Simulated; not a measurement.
## MgAu (Pm-3m): heat capacity C_V against temperature, fitted and tested on a withheld row

The database entry behind the starting cell differs from later determinations by our own check (0.1 to 0.3 % short, probably kX units), so it need not match the best structure at ambient conditions.

System: MgAu (Pm-3m), 1 Mg and 1 Au in the cell. Cell as run: a = 3.257, b = 3.257, c = 3.257 Å, angles 90.0, 90.0, 90.0°, 2 atoms. From the study “Lattice dynamics of MgAu (Pm-3m)”.

Method: DFT PBEsol, scalar-relativistic, plane waves, PAW; PAW set soft_1. Settings shared by all rows: cutoff 420 eV, 16×16×16 k-mesh, 4×4×4 q-mesh, Methfessel-Paxton occupations, smearing width 0.2 eV, PAW set soft 1. The program's warnings: eigensolver not converged. The phonon runs are without spin polarisation, although the cell has an odd electron count. Spin-orbit coupling is left out, which can matter for the heavy elements here. A phonon run warned that its eigensolver left some bands unconverged in a pass. These are harmonic frequencies at zero temperature: anharmonic shifts, linewidths and thermal expansion are left out.

Harmonic thermodynamic functions per atom, from the density of states. Interpolated from a 4×4×4 q mesh.

Computed values, one withheld:

```tsv
temperature (K)	heat capacity C_V (J/mol-atom/K)
0	0.00
50	10.78
100	16.98
200	22.15
300	?
400	24.17
500	24.44
600	24.59
700	24.68
800	24.74
900	24.78
1000	24.81
```

**Question.** What heat capacity C_V should the row at temperature = 300 K hold? Fit a suitable law to the other rows.

**Law.** At high temperature the harmonic heat capacity approaches 3R as C_V = 3R (1 − Θ²/20T² + b/T⁴), a parabola in 1/T², with Θ the second-moment Debye temperature. Only rows above 0.85 × 3R are used. In symbols, C_V = c0 + c1 w + c2 w², w = 10⁴/T², with heat capacity C_V in J/mol-atom/K.

**Fit.** Least squares on 8 rows gives c0 = 24.9353, c1 = -12.613 and c2 = 5.8871.

```tsv
temperature (K)	w	computed	fit	computed − fit
200	0.25	22.15	22.150	0.000
400	0.0625	24.17	24.170	0.000
500	0.04	24.44	24.440	0.000
600	0.027778	24.59	24.589	0.001
700	0.020408	24.68	24.680	0.000
800	0.015625	24.74	24.740	0.000
900	0.012346	24.78	24.780	0.000
1000	0.01	24.81	24.810	0.000
```

The intercept, 24.94, stands against 3R = 24.94 J/(mol K). From the linear term, Θ = √(−20 × 10⁴ c1 / c0) = 318 K.

**Prediction.** At temperature = 300 K, w = 0.11111, so the law predicts 23.607 J/mol-atom/K. The computed value is 23.60 J/mol-atom/K, within one unit of its last digit of the prediction. The row lies between fitted rows, so this is an interpolation. The miss is of the size of the rounding of the printed values.

Measured cost: 9.3 min on 4 threads of Arm Neoverse V1, shared host (DFPT phonons, PBEsol, MgAu, 2 atoms, k-mesh 16×16×16, cutoff 420 eV, q-mesh 4×4×4).

[Logs are printed without paths, hosts, clocks, repeated set-up lines and the standing remarks that a program may print on its own settings, such as how far it seeks lower states.]

[Hosts, paths, dates, database ids (printed as entryN), source tags and the programs' standing remarks are cut or masked in the printed files.]
